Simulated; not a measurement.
## A convergence test on ZrO2 (P2_1/c): k mesh of the density

How far can the k mesh of the density be lowered for the gap of ZrO2 (P2_1/c)?

Calculated with an electronic-structure code; DFT, r2SCAN, plane waves, PAW.

### 1. Starting point

The structure is monoclinic, space group P2_1/c (No. 14). Conventional cell: a = 5.149 Å, b = 5.202 Å, c = 5.323 Å, α = 90.00°, β = 99.16°, γ = 90.00°. Zr has 7 O at 2.05 to 2.27 Å nearest. Nearest to O lie 4 Zr at 2.15 to 2.27 Å. Nearest to O lie 3 Zr at 2.05 to 2.16 Å. Farther neighbours and most contacts between anions are not listed.

Coordinates:

```cif
data_structure
_symmetry_space_group_name_H-M 'P2_1/c'
_symmetry_Int_Tables_number 14
_cell_length_a 5.1487
_cell_length_b 5.2023
_cell_length_c 5.3231
_cell_angle_alpha 90.000
_cell_angle_beta 99.164
_cell_angle_gamma 90.000
_cell_volume 140.76
loop_
_atom_site_label
_atom_site_type_symbol
_atom_site_symmetry_multiplicity
_atom_site_Wyckoff_symbol
_atom_site_fract_x
_atom_site_fract_y
_atom_site_fract_z
_atom_site_occupancy
Zr1 Zr 4 e 0.27620 0.03970 0.20900 1
O1 O 4 e 0.44900 0.75590 0.47920 1
O2 O 4 e 0.06940 0.33150 0.34630 1
```

The cell and positions come from the Crystallography Open Database and are kept as given unless a step says otherwise. The default PAW set here is soft_2. Its files were made with PBE.

### 2. k mesh of the density: 2×2×2

input.yaml reads:

```yaml
crystal:
  lattice:
    - [5.1487, 0.0, 0.0]
    - [0.0, 5.2023, 0.0]
    - [-0.8477618041, 0.0, 5.2551587544]
  atoms:
    - { symbol: Zr, position: [0.2762, 0.0397, 0.209] }
    - { symbol: Zr, position: [0.7238, 0.5397, 0.291] }
    - { symbol: Zr, position: [0.7238, 0.9603, 0.791] }
    - { symbol: Zr, position: [0.2762, 0.4603, 0.709] }
    - { symbol: O, position: [0.449, 0.7559, 0.4792] }
    - { symbol: O, position: [0.551, 0.2559, 0.0208] }
    - { symbol: O, position: [0.551, 0.2441, 0.5208] }
    - { symbol: O, position: [0.449, 0.7441, 0.9792] }
    - { symbol: O, position: [0.0694, 0.3315, 0.3463] }
    - { symbol: O, position: [0.9306, 0.8315, 0.1537] }
    - { symbol: O, position: [0.9306, 0.6685, 0.6537] }
    - { symbol: O, position: [0.0694, 0.1685, 0.8463] }
kpoints:
  mp_grid: { grid: [2, 2, 2] }
  band_path:
    path:
      - [0.0, 0.0, 0.0]
      - [0.0, 0.5, 0.0]
      - [0.0, 0.5, 0.5]
      - [0.0, 0.0, 0.5]
      - [-0.5, 0.0, 0.5]
      - [-0.5, 0.5, 0.5]
      - [-0.5, 0.5, 0.0]
      - [-0.5, 0.0, 0.0]
    npoints: 1
hamiltonian:
  xc: r2scan
scf:
  occupations: { method: fixed }
  n_extra_bands: 8
output:
  eigenvalues: true
  forces: true
  stress: true
  write_density: true
  write_potential: true
  elf: true
  volumetric_format: npy
```

Command:

```bash
$ dft run input.yaml --threads 3 --pin off --max-ram 92160MiB --backend cuda --events-out ev --progress --plain --runs-dir out --devices 1 --max-vram 13GiB
```

Numbers of over 12 decimals in the logs are rounded to 6 here.

Log:

```text
scf.n_extra_bands = 8 over 48 filled bands (N_el = 96.0): the run solves 56 bands
GPUs: using 1 of 1 available (devices: 1).
Engine: dft, x86_64-unknown-linux-gnu
Pseudopotentials: kind: paw
Pseudopotential: Zr, paw, valence charge 12, recommended cutoff 500 eV (meta_gga), Zr.paw
Pseudopotential: O, paw, valence charge 6, recommended cutoff 500 eV (meta_gga), O.paw
Functional definition: r2SCAN
  parameter k0 = 0.174
  parameter k1 = 0.065
  parameter a1 = 4.9479
  exchange = r2scan_x(k0 = k0, k1 = k1, a1 = a1)
  correlation = r2scan_c
device memory: the entry about to start is reckoned to put 3.9 GiB on a device that reports 49.2 GiB free (of which the cap on the GPU budget leaves the run 13.0 GiB)
GPU FFT provider: cuFFT
GPU libraries: cuBLAS 13.8.2, cuFFT 12.4.0, cuSOLVER 12.3.4
Crystal: 12 atoms, lattice volume = 140.760 Å³
Basis set: ecut = 500 eV, 3617 PW (Γ), exchange–correlation on 160×160×160 points (64 copies of the dense FFT grid, shifted against one another)
Bands: 56, of which v1, the nominal top of the filled ones, is band 48 counted from 1 (47 counted from 0)
Symmetry: 4 space group operations
Space group: P21/c (ITA 14), of the structure as read, at distance tolerance 5.2e-5 Å
k-points: 8
Non-local potential: Zr, projectors of the file, l = 0: 3, l = 1: 2, l = 2: 2, l = 3: 2
Non-local potential: O, projectors of the file, l = 0: 2, l = 1: 2, l = 2: 1
PAW form: soft (Blöchl's): semilocal exchange-correlation on the pseudo side does not see the compensation charge
PAW frozen core: Zr, regenerated for the run's functional (the file was generated under x = pbe(κ = 0.804, μ = 0.219515), c = pbe(β = 0.066725))
PAW frozen core: O, regenerated for the run's functional (the file was generated under x = pbe(κ = 0.804, μ = 0.219515), c = pbe(β = 0.066725))
PAW one-centre angular grid: Zr, 590 points (default); XC on 160 Gauss nodes
PAW one-centre angular grid: O, 302 points (default); XC on 160 Gauss nodes
Initial density: superposition of atomic densities (neutral atoms: chi_scale 0, normalization atom), corrected by the library's trained network
Initial wavefunctions: pseudopotential atomic-orbital guess
GPU buffer pool allocated for 64000 grid points (all kernels)
GPU transforms: local potential and band sums: pruned to the plane-wave sphere, on 40×40×40
Functional: x = r2scan, c = r2scan; τ floored in thin density (d = 2e-4 eV/Å³)
SCF iter   1: F=—  HF=-21352.643631 eV  |F-HF|=—  |Δ(HF+E_count)|=         —  Δρ=1.43e-2  dr2=3.48e-1  dr2_τ=7.45e-1  ethr=1.77e-3  ⟨swp⟩=4.9  Hψ=1415  notcnv=0  defer=47
preconditioner: auto → Resta (q_TF=auto, 2.560 Å⁻¹)  ε∞=3.9  [insulator: Δε(μ)=4.483 eV  Ē_g=17.334 eV  n_scr=34 (ndim 8)  ℏωp=29.4 eV  f_vac=0.028  ε∞_Penn≈3.9]
SCF iter   2: F=—  HF=-21352.872336 eV  |F-HF|=—  |Δ(HF+E_count)|=   2.29e-1  Δρ=6.63e-3  dr2=2.67e-2  dr2_τ=1.33e-2  ethr=3.63e-4  ⟨swp⟩=2.0  Hψ=796  notcnv=0  defer=43
SCF iter   3: F=—  HF=-21352.871894 eV  |F-HF|=—  |Δ(HF+E_count)|=   4.42e-4  Δρ=2.81e-3  dr2=5.82e-3  dr2_τ=7.73e-4  ethr=2.78e-5  ⟨swp⟩=3.0  Hψ=819  notcnv=0  defer=48
SCF iter   4: F=—  HF=-21352.872080 eV  |F-HF|=—  |Δ(HF+E_count)|=   1.86e-4  Δρ=4.94e-4  dr2=2.04e-4  dr2_τ=4.24e-5  ethr=6.06e-6  ⟨swp⟩=2.1  Hψ=781  notcnv=0  defer=48
SCF iter   5: F=—  HF=-21352.872017 eV  |F-HF|=—  |Δ(HF+E_count)|=   6.31e-5  Δρ=2.18e-4  dr2=5.86e-5  dr2_τ=1.03e-5  ethr=2.12e-7  ⟨swp⟩=2.0  Hψ=675  notcnv=0  defer=45
SCF iter   6: F=—  HF=-21352.871985 eV  |F-HF|=—  |Δ(HF+E_count)|=   3.17e-5  Δρ=5.35e-5  dr2=3.64e-6  dr2_τ=3.40e-7  ethr=6.10e-8  ⟨swp⟩=2.0  Hψ=648  notcnv=0  defer=29
SCF iter   7: F=—  HF=-21352.871986 eV  |F-HF|=—  |Δ(HF+E_count)|=   6.60e-7  Δρ=2.81e-5  dr2=1.13e-6  dr2_τ=7.21e-8  ethr=3.79e-9  ⟨swp⟩=2.1  Hψ=735  notcnv=0  defer=29
SCF iter   8: F=-21352.871986 eV  HF=-21352.871986 eV  |F-HF|=6.31e-9  |Δ(HF+E_count)|=   1.65e-7  Δρ=3.78e-6  dr2=1.82e-8  dr2_τ=1.53e-9  ethr=1.04e-10  ⟨swp⟩=16.1  Hψ=3923  notcnv=0
SCF 1 converged in 8 iterations: F = -21352.871986 eV  dr2 = 1.82e-8
[...]
device memory: the entry about to start is reckoned to put 2.3 GiB on a device that reports 53.6 GiB free (of which the cap on the GPU budget leaves the run 13.0 GiB)
NSCF: frozen V_eff on 8 k-points
SCF converged after 8 iterations
Free energy (F): -21352.871986 eV
Harris-Foulkes:  -21352.871986 eV  (|F-HF|=6.31e-9)
Internal energy: -21352.871986 eV  (E = F + TS)
E sigma→0 (E₀):  -21352.871986 eV
Fermi energy:    10.200587 eV
--- Per-component energies (eV) ---
  E_band       = -442.390390
  E_kinetic    = 2757.214509
  E_local      = -5078.705113  (includes V_loc(G=0)·N_el)
  E_nonlocal   = 678.242741
  E_hartree    = 1706.681753
  E_xc         = -1221.663223
  E_vxc        = -1704.974574  (∫ρ·V_xc dr)
  E_paw        = -13158.546068  (= ΣΔE_a)
  E_vpaw       = -611.517782  (= ΣTr[D̂ρ^β])
  E_aug_tail   = 0.008201  (compensation charges beyond the density's cutoff)
  E_vtau       = 103.970570  (kinetic-family band-sum trace: ∫τ·v_τ [+ j·A + Jᵃ·Aᵃ] dr)
  E_ewald      = -7035.190292
  E_core_change = -0.914494  (= ΣΔE_core)
  E_smearing   = -0.000000  (= −TS)
  E_closure    = 0.000000  (closes the sum)
  Σ components = -21352.871986   (vs F -21352.871986, Δ=0.00e0)
--- Forces (eV/Å), atoms counted from 1 ---
  atom   1  Zr    -0.06252325     0.10149417     0.05142163
  atom   2  Zr     0.06252325     0.10149417    -0.05142163
  atom   3  Zr     0.06252325    -0.10149417    -0.05142163
  atom   4  Zr    -0.06252325    -0.10149417     0.05142163
  atom   5  O      0.00220805     0.10962575    -0.04075958
  atom   6  O     -0.00220805     0.10962575     0.04075958
  atom   7  O     -0.00220805    -0.10962575     0.04075958
  atom   8  O      0.00220805    -0.10962575    -0.04075958
  atom   9  O     -0.02979445     0.00037833    -0.03861399
  atom  10  O      0.02979445     0.00037833     0.03861399
  atom  11  O      0.02979445    -0.00037833     0.03861399
  atom  12  O     -0.02979445    -0.00037833    -0.03861399
  max |Σ_I F_I| component: 1.73e-17 eV/Å
--- Stress (GPa, compression-positive) ---
        1.256246      -0.000000      -0.406853
       -0.000000       1.773558       0.000000
       -0.406850       0.000000       1.378915
  P = ⅓ Tr σ = 1.4696 GPa (14.696 kbar)
--- Band table (eV; the first three rows and the last of 8) ---
  k-point 0: bands = [... 44 lower, 9.5878, 9.6843, 9.9743, 10.2006, 14.7244, 15.0989, 15.3461, 15.6368, ... 4 higher]
  k-point 1: bands = [... 44 lower, 9.4184, 9.4184, 9.7336, 9.7336, 14.9371, 14.9371, 15.2588, 15.2588, ... 4 higher]
  k-point 2: bands = [... 44 lower, 9.3775, 9.3775, 9.7569, 9.7569, 15.2165, 15.2165, 15.6075, 15.6075, ... 4 higher]
  k-point 7: bands = [... 44 lower, 9.1817, 9.1817, 9.4967, 9.4967, 14.7831, 14.7831, 15.3301, 15.3301, ... 4 higher]
```

Run time: 10 s. Hardware: 1 × NVIDIA H100 80GB HBM3 (shared by 6 runs) with 3 threads of AMD EPYC 7R13 (Zen 3), shared host; peak memory 1.1 GiB.

This step gave:

```yaml
pressure: 1.470 GPa
gap: 4.162 eV
valence_top_at: Γ
conduction_bottom_at: Y_2
least_direct_gap: 4.231 eV
```

The gap is indirect, with the least direct gap 0.07 eV higher.

### 3. k mesh of the density: 4×4×4 (the default)

Edit input.yaml of step 2 so:

```diff
@@ -19,3 +19,3 @@
 kpoints:
-  mp_grid: { grid: [2, 2, 2] }
+  mp_grid: { grid: [4, 4, 4] }
   band_path:
@@ -26,7 +26,10 @@
       - [0.0, 0.0, 0.5]
+      - [0.0, 0.0, 0.0]
       - [-0.5, 0.0, 0.5]
       - [-0.5, 0.5, 0.5]
+      - [0.0, 0.5, 0.0]
       - [-0.5, 0.5, 0.0]
       - [-0.5, 0.0, 0.0]
-    npoints: 1
+      - [0.0, 0.0, 0.0]
+    npoints: 10
 hamiltonian:
@@ -34,3 +37,3 @@
 scf:
-  occupations: { method: fixed }
+  occupations: { method: fermi_dirac, width: 0.02 }
   n_extra_bands: 8
```

Log:

```text
[...]
GPUs: using 1 of 1 available (devices: 1).
[...]
GPU FFT provider: cuFFT
GPU libraries: cuBLAS 13.8.2, cuFFT 12.4.0, cuSOLVER 12.3.4
Crystal: 12 atoms, lattice volume = 140.760 Å³
Basis set: ecut = 500 eV, 3617 PW (Γ), exchange–correlation on 160×160×160 points (64 copies of the dense FFT grid, shifted against one another)
[...]
k-point 0: bands = [... 44 lower, 9.5841, 9.6806, 9.9702, 10.1963, 14.7237, 15.0982, 15.3453, 15.6362, ... 4 higher]
  k-point 1: bands = [... 44 lower, 9.5595, 9.6099, 9.7998, 9.9595, 14.7839, 15.1073, 15.1230, 15.5481, ... 4 higher]
  k-point 2: bands = [... 44 lower, 9.4151, 9.4151, 9.7296, 9.7296, 14.9362, 14.9362, 15.2580, 15.2580, ... 4 higher]
  k-point 29: bands = [... 44 lower, 9.1780, 9.1780, 9.4928, 9.4928, 14.7822, 14.7822, 15.3296, 15.3296, ... 4 higher]
[key lines of the parts left out:]
SCF converged after 8 iterations
Free energy (F): -21352.900710 eV
Fermi energy:    12.280281 eV
P = ⅓ Tr σ = 1.4154 GPa (14.154 kbar)
```

Wall time 8.4 s (1 × NVIDIA H100 80GB HBM3 (shared by 6 runs) with 3 threads); peak memory 1.2 GiB; 14 s of CPU time.

Numbers from this step:

* pressure: 1.415 GPa
* gap: 4.165 eV
* valence top at: Γ
* conduction bottom at: Y_2
* least direct gap: 4.235 eV

The gap is 4.165 eV, +0.003 eV from the run before at this level.

### 4. k mesh of the density: 8×8×8

Edit input.yaml of step 3 so:

```diff
@@ -19,3 +19,3 @@
 kpoints:
-  mp_grid: { grid: [4, 4, 4] }
+  mp_grid: { grid: [8, 8, 8] }
   band_path:
@@ -26,10 +26,7 @@
       - [0.0, 0.0, 0.5]
-      - [0.0, 0.0, 0.0]
       - [-0.5, 0.0, 0.5]
       - [-0.5, 0.5, 0.5]
-      - [0.0, 0.5, 0.0]
       - [-0.5, 0.5, 0.0]
       - [-0.5, 0.0, 0.0]
-      - [0.0, 0.0, 0.0]
-    npoints: 10
+    npoints: 1
 hamiltonian:
@@ -37,3 +34,3 @@
 scf:
-  occupations: { method: fermi_dirac, width: 0.02 }
+  occupations: { method: fixed }
   n_extra_bands: 8
```

Log:

```text
[...]
GPUs: using 1 of 1 available (devices: 1).
[...]
GPU FFT provider: cuFFT
GPU libraries: cuBLAS 13.8.2, cuFFT 12.4.0, cuSOLVER 12.3.4
Crystal: 12 atoms, lattice volume = 140.760 Å³
Basis set: ecut = 500 eV, 3617 PW (Γ), exchange–correlation on 160×160×160 points (64 copies of the dense FFT grid, shifted against one another)
[...]
k-point 0: bands = [... 44 lower, 9.5841, 9.6806, 9.9702, 10.1963, 14.7237, 15.0982, 15.3453, 15.6362, ... 4 higher]
  k-point 1: bands = [... 44 lower, 9.4955, 9.6603, 9.9084, 10.1379, 14.7415, 15.0955, 15.2349, 15.6688, ... 4 higher]
  k-point 2: bands = [... 44 lower, 9.5595, 9.6099, 9.7998, 9.9595, 14.7839, 15.1073, 15.1230, 15.5481, ... 4 higher]
  k-point 169: bands = [... 44 lower, 9.1780, 9.1780, 9.4928, 9.4928, 14.7822, 14.7822, 15.3296, 15.3296, ... 4 higher]
[key lines of the parts left out:]
SCF converged after 8 iterations
Free energy (F): -21352.900712 eV
Fermi energy:    10.196346 eV
P = ⅓ Tr σ = 1.4156 GPa (14.156 kbar)
```

Wall time 22 s (1 × NVIDIA H100 80GB HBM3 (shared by 6 runs) with 3 threads); peak memory 1.7 GiB; 26 s of CPU time.

Numbers from this step:

* pressure: 1.416 GPa
* gap: 4.165 eV
* valence top at: Γ
* conduction bottom at: Y_2
* least direct gap: 4.218 eV

The gap is 4.165 eV, as in the run before at this level.

### 5. The series

Differences are against the last row; a negative gap means that bands overlap, and a run with a band path holds that path's time. Times are wall times on 1 × NVIDIA H100 80GB HBM3 (shared by 6 runs) with 3 threads of AMD EPYC 7R13 (Zen 3), shared host, good to a factor of about two.

```tsv
k mesh of the density	gap (eV)	direct gap (eV)	gap error (eV)	energy error (meV/atom)	irreducible k	time
2×2×2	4.162	4.231	−0.003	+2.4	8	10 s
4×4×4	4.165	4.235	+0.000	+0.0	30	8.4 s
8×8×8	4.165	4.218	+0.000	+0.0	170	22 s
```

### 6. Outcome

```json
{
 "2×2×2": "4.162 eV",
 "4×4×4": "4.165 eV",
 "8×8×8": "4.165 eV"
}
```

In words: The gap holds to 0.02 eV from 2×2×2 on, the cheapest setting tried. At 2×2×2 the gap is off by −0.003 eV and the energy by +2 meV/atom. The gap is read over the mesh and added points near the edges, so meshes differ mainly through the density and, for a hybrid, the exchange operator.

[Paths, hosts, dates, memory and timing lines, banners, echoed tables and standing remarks are left out of the program output.]

[Logs are printed without paths, hosts, clocks, repeated set-up lines and the standing remarks that a program may print on its own settings, such as how far it seeks lower states.]

[Runs of the session that timed out or met a known fault of the program may be left out.]

[Cells called generated may have been cut or substituted from an entry of the Crystallography Open Database or the Materials Project.]

[Hosts, paths, dates, database ids (printed as entryN), source tags and the programs' standing remarks are cut or masked in the printed files.]
